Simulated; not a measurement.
## Preparing Cu2O (Pn-3m) as a host crystal

Before any defect goes in: Cu2O (Pn-3m) at rest, and how it screens a charge.

Method: plane-wave PAW DFT, PBEsol; relaxation of the host's cell and atoms; PAW set soft_1, in the first sound run; inputs show where later runs differ.

Most raw output is cut from this account.

### Step 1. The starting structure

The structure is cubic, space group Pn-3m (No. 224). Conventional cell: a = 4.220 Å, b = 4.220 Å, c = 4.220 Å, α = 90.00°, β = 90.00°, γ = 90.00°. Nearest to Cu lie 2 O at 1.83 Å. Nearest to O lie 4 Cu at 1.83 Å. Farther neighbours and most contacts between anions are not listed.

### Step 2. Host cell relaxation

Lattice and positions are set free, within the symmetry that the program keeps.

The input, cell/input.yaml:

```yaml
crystal:
  lattice:
    - [4.22, 0.0, 0.0]
    - [0.0, 4.22, 0.0]
    - [0.0, 0.0, 4.22]
  atoms:
    - { symbol: Cu, position: [0.25, 0.25, 0.25] }
    - { symbol: Cu, position: [0.75, 0.75, 0.25] }
    - { symbol: Cu, position: [0.75, 0.25, 0.75] }
    - { symbol: Cu, position: [0.25, 0.75, 0.75] }
    - { symbol: O, position: [0.0, 0.0, 0.0] }
    - { symbol: O, position: [0.5, 0.5, 0.5] }
basis:
  ecutwfc: 420
  xc_grid: 2
hamiltonian:
  xc: pbesol
  pseudopotentials: { kind: paw, paw: { folder: soft_1 }, xc_functional: pbe }
kpoints:
  mp_grid: { grid: [7, 7, 7] }
scf:
  occupations: { method: fixed }
  max_iter: 100
relax:
  f_tol: 0.005
  max_steps: 60
  cell: {}
output:
  forces: true
  stress: true
checkpoint:
  write: "../cell.run"
  compress: false
  write_wavefunctions: false
  write_every: 100000
```

On the command line:

```bash
$ dft run input.yaml --threads 32 --pin off --max-ram 56524MiB --backend cuda --events-out ev --progress --plain --runs-dir out --max-vram 78GiB
```

It took 2.4 s on 1 × NVIDIA GB200 with 32 threads of Arm Neoverse V2, shared host; peak memory 0.98 GiB; 5.3 s of CPU time.

Little changed from the start: no atom moved by 0.005 Å and no cell edge by 0.1 %.

Numbers from this step:

- pressure: 0.004626 GPa

### Step 3. Dielectric tensors of the host

The response to a uniform electric field gives the electronic dielectric tensor.

This step: plane-wave PAW DFPT, PBEsol; dielectric tensors, Born charges and zone-centre modes of the host; PAW set soft_1.

The input, eps/input.yaml:

```yaml
crystal:
  lattice:
    - [4.2221222976, 0.0, 0.0]
    - [0.0, 4.2221222976, 0.0]
    - [0.0, 0.0, 4.2221222976]
  atoms:
    - { symbol: Cu, position: [0.25, 0.25, 0.25] }
    - { symbol: Cu, position: [0.75, 0.75, 0.25] }
    - { symbol: Cu, position: [0.75, 0.25, 0.75] }
    - { symbol: Cu, position: [0.25, 0.75, 0.75] }
    - { symbol: O, position: [0.0, 0.0, 0.0] }
    - { symbol: O, position: [0.5, 0.5, 0.5] }
basis:
  ecutwfc: 420
hamiltonian:
  xc: pbesol
  pseudopotentials: { kind: paw, paw: { folder: soft_1 }, xc_functional: pbe }
kpoints:
  mp_grid: { grid: [6, 6, 6] }
scf:
  occupations: { method: fixed }
  max_iter: 100
phonons:
  method: dfpt
  dielectric: true
  rigid_motions: translations
```

The job ended after 12 s (1 × NVIDIA GB200 with 32 threads; peak memory 2 GiB; 92 s of CPU time).

Electronic dielectric tensor:

```
9.75 0.00 0.00
0.00 9.75 0.00
0.00 0.00 9.75
```

Static dielectric tensor:

```
10.68  0.00  0.00
 0.00 10.68  0.00
 0.00  0.00 10.68
```

The electronic dielectric tensor is isotropic, 9.75. The static dielectric tensor is isotropic, 10.68.

### Step 4. Primitive cell on a dense mesh

A dense mesh gives the host's converged energy, against which the supercell's sampling is tested.

This step: plane-wave PAW DFT, PBEsol; single point of the host's primitive cell on a dense mesh; PAW set soft_1.

dense/input.yaml, as its differences from eps/input.yaml of step 3:

```diff
@@ -14,2 +14,3 @@
   ecutwfc: 420
+  xc_grid: 2
 hamiltonian:
@@ -18,9 +19,5 @@
 kpoints:
-  mp_grid: { grid: [6, 6, 6] }
+  mp_grid: { grid: [7, 7, 7] }
 scf:
-  occupations: { method: fixed }
-  max_iter: 100
-phonons:
-  method: dfpt
-  dielectric: true
-  rigid_motions: translations
+  occupations: { method: fermi_dirac, width: 0.01 }
+  max_iter: 80
```

Elapsed: 1.5 s, on 1 × NVIDIA GB200 with 32 threads; peak memory 1 GiB; 2.5 s of CPU time.

### Step 5. Self-consistent run

This step: plane-wave PAW DFT, PBEsol; single point of the defect-free supercell, a test of its k-points; PAW set soft_1.

System of this step: Cu2O (Pn-3m). The cell holds 96 atoms: 64 Cu and 32 O. Cell: a = 11.942 Å, b = 11.942 Å, c = 11.942 Å, α = 60.0°, β = 60.0°, γ = 60.0°.

The input, pristine.sampling/input.yaml:

```yaml
crystal:
  lattice:
    - [0.0, 8.4442445951, 8.4442445951]
    - [8.4442445951, 0.0, 8.4442445951]
    - [8.4442445951, 8.4442445951, 0.0]
  atoms:
    - { symbol: Cu, position: [0.0625, 0.0625, 0.0625] }
    - { symbol: Cu, position: [0.3125, 0.3125, 0.3125] }
    - { symbol: Cu, position: [0.0625, 0.0625, 0.3125] }
    - { symbol: Cu, position: [0.3125, 0.3125, 0.0625] }
    - { symbol: Cu, position: [0.0625, 0.3125, 0.0625] }
    - { symbol: Cu, position: [0.3125, 0.0625, 0.3125] }
    - { symbol: Cu, position: [0.0625, 0.3125, 0.3125] }
    - { symbol: Cu, position: [0.3125, 0.0625, 0.0625] }
    - { symbol: O, position: [0.0, 0.0, 0.0] }
    - { symbol: O, position: [0.25, 0.25, 0.25] }
    - { symbol: O, position: [0.125, 0.125, 0.125] }
    - { symbol: O, position: [0.375, 0.375, 0.375] }
    - { symbol: Cu, position: [0.0625, 0.0625, 0.5625] }
    - { symbol: Cu, position: [0.3125, 0.3125, 0.8125] }
    - { symbol: Cu, position: [0.0625, 0.0625, 0.8125] }
    - { symbol: Cu, position: [0.3125, 0.3125, 0.5625] }
    - { symbol: Cu, position: [0.0625, 0.3125, 0.5625] }
    - { symbol: Cu, position: [0.3125, 0.0625, 0.8125] }
    - { symbol: Cu, position: [0.0625, 0.3125, 0.8125] }
    - { symbol: Cu, position: [0.3125, 0.0625, 0.5625] }
    - { symbol: O, position: [0.0, 0.0, 0.5] }
    - { symbol: O, position: [0.25, 0.25, 0.75] }
    - { symbol: O, position: [0.125, 0.125, 0.625] }
    - { symbol: O, position: [0.375, 0.375, 0.875] }
    - { symbol: Cu, position: [0.0625, 0.5625, 0.0625] }
    - { symbol: Cu, position: [0.3125, 0.8125, 0.3125] }
    - { symbol: Cu, position: [0.0625, 0.5625, 0.3125] }
    - { symbol: Cu, position: [0.3125, 0.8125, 0.0625] }
    - { symbol: Cu, position: [0.0625, 0.8125, 0.0625] }
    - { symbol: Cu, position: [0.3125, 0.5625, 0.3125] }
[... 60 atom lines left out ...]
    - { symbol: Cu, position: [0.5625, 0.8125, 0.8125] }
    - { symbol: Cu, position: [0.8125, 0.5625, 0.5625] }
    - { symbol: O, position: [0.5, 0.5, 0.5] }
    - { symbol: O, position: [0.75, 0.75, 0.75] }
    - { symbol: O, position: [0.625, 0.625, 0.625] }
    - { symbol: O, position: [0.875, 0.875, 0.875] }
basis:
  ecutwfc: 420
  xc_grid: 2
hamiltonian:
  xc: pbesol
  pseudopotentials: { kind: paw, paw: { folder: soft_1 }, xc_functional: pbe }
kpoints:
  mp_grid: { grid: [1, 1, 1], shift: [0.25, 0.25, 0.25] }
scf:
  occupations: { method: fermi_dirac, width: 0.01 }
  max_iter: 80
```

Wall time 1.7 s (1 × NVIDIA GB200 with 32 threads); peak memory 1.3 GiB; 4.2 s of CPU time.

Numbers from this step:

```
energy over dense mesh : 0.002902 eV/atom
```

### Step 6. Defect free supercell relaxed from its symmetric sites

This cell, the one that will hold the defects, is built from the relaxed host. Its coarser k-points can move the atoms a little, so it is relaxed from the symmetric sites, as the reference for the test of stability.

This step: plane-wave PAW DFT, PBEsol; relaxation of the defect-free supercell from its symmetric sites; PAW set soft_1.

pristine.symmetric/input.yaml, as its differences from pristine.sampling/input.yaml of step 5:

```diff
@@ -54 +54,12 @@
   max_iter: 80
+output:
+  forces: true
+relax:
+  f_tol: 0.01
+  max_steps: 60
+  escape_saddle: false
+checkpoint:
+  write: "../pristine.symmetric.run"
+  compress: false
+  write_wavefunctions: false
+  write_every: 100000
```

Wall time 2.2 s (1 × NVIDIA GB200 with 32 threads); peak memory 1.4 GiB.

No atom moved by 0.005 Å in the relaxation.

### Step 7. Defect free supercell relaxed from displaced atoms

This step: plane-wave PAW DFT, PBEsol; relaxation of the defect-free supercell from random displacements, a test of the host's stability; PAW set soft_1.

pristine.rattled/input.yaml, as its differences from pristine.symmetric/input.yaml of step 6:

```diff
@@ -58,6 +58,6 @@
   f_tol: 0.01
-  max_steps: 60
-  escape_saddle: false
+  max_steps: 120
+  random_displacement: { amplitude: 0.08, seed: 7603 }
 checkpoint:
-  write: "../pristine.symmetric.run"
+  write: "../pristine.rattled.run"
   compress: false
```

Run time: 7.2 s. Hardware: 1 × NVIDIA GB200 with 32 threads; peak memory 1.4 GiB.

The steps of the relaxation:

```tsv
step	energy less that of the first step (eV)	largest force component (eV/Å)
1	0.0000	2.7892
2	-2.3167	1.8255
3	-4.3948	0.0326
4	-4.3949	0.0330
5	-4.3962	0.0152
6	-4.3977	0.0064
```

The relaxation ends 46 meV an atom lower than the displaced start, with a largest force component of 0.0064 eV/Å.

### Step 8. What came out

```json
{
  "primitive cell vectors, lengths": "4.222, 4.222, 4.222 Å",
  "electronic dielectric constant": "9.75",
  "static dielectric constant": "10.68",
  "gap on the k-mesh of the response run (PBEsol)": "0.56 eV",
  "supercell relaxed in its symmetry less the displaced and relaxed one": "0.000 eV",
  "energy an atom at one point at (¼, ¼, ¼) less that on the dense mesh": "0.003 eV"
}
```

Step 7: The energy fell by 4.398 eV from the randomly displaced start; against the sites as typed, O22 ends farthest off, by 0.01 Å, once the mean shift is taken out. The displaced cell ends within 0.01 eV of the symmetric one relaxed in its symmetry, so no lower structure shows in this supercell. The k-mesh can miss the band edges, so this gap is an upper bound at this level. All at zero temperature.

[Logs are printed without paths, hosts, clocks, repeated set-up lines and the standing remarks that a program may print on its own settings, such as how far it seeks lower states.]

[Hosts, paths, dates, database ids (printed as entryN), source tags and the programs' standing remarks are cut or masked in the printed files.]

[Runs of the host that timed out are not shown.]

[For some hosts the program warned that the k-mesh of the response run may be too coarse for force constants and the static dielectric constant; such warnings are not always shown.]

[The program warned that the k-mesh of a response run behind this text may be too coarse: force constants, and the static dielectric constant and all else formed from them, are not shown converged.]
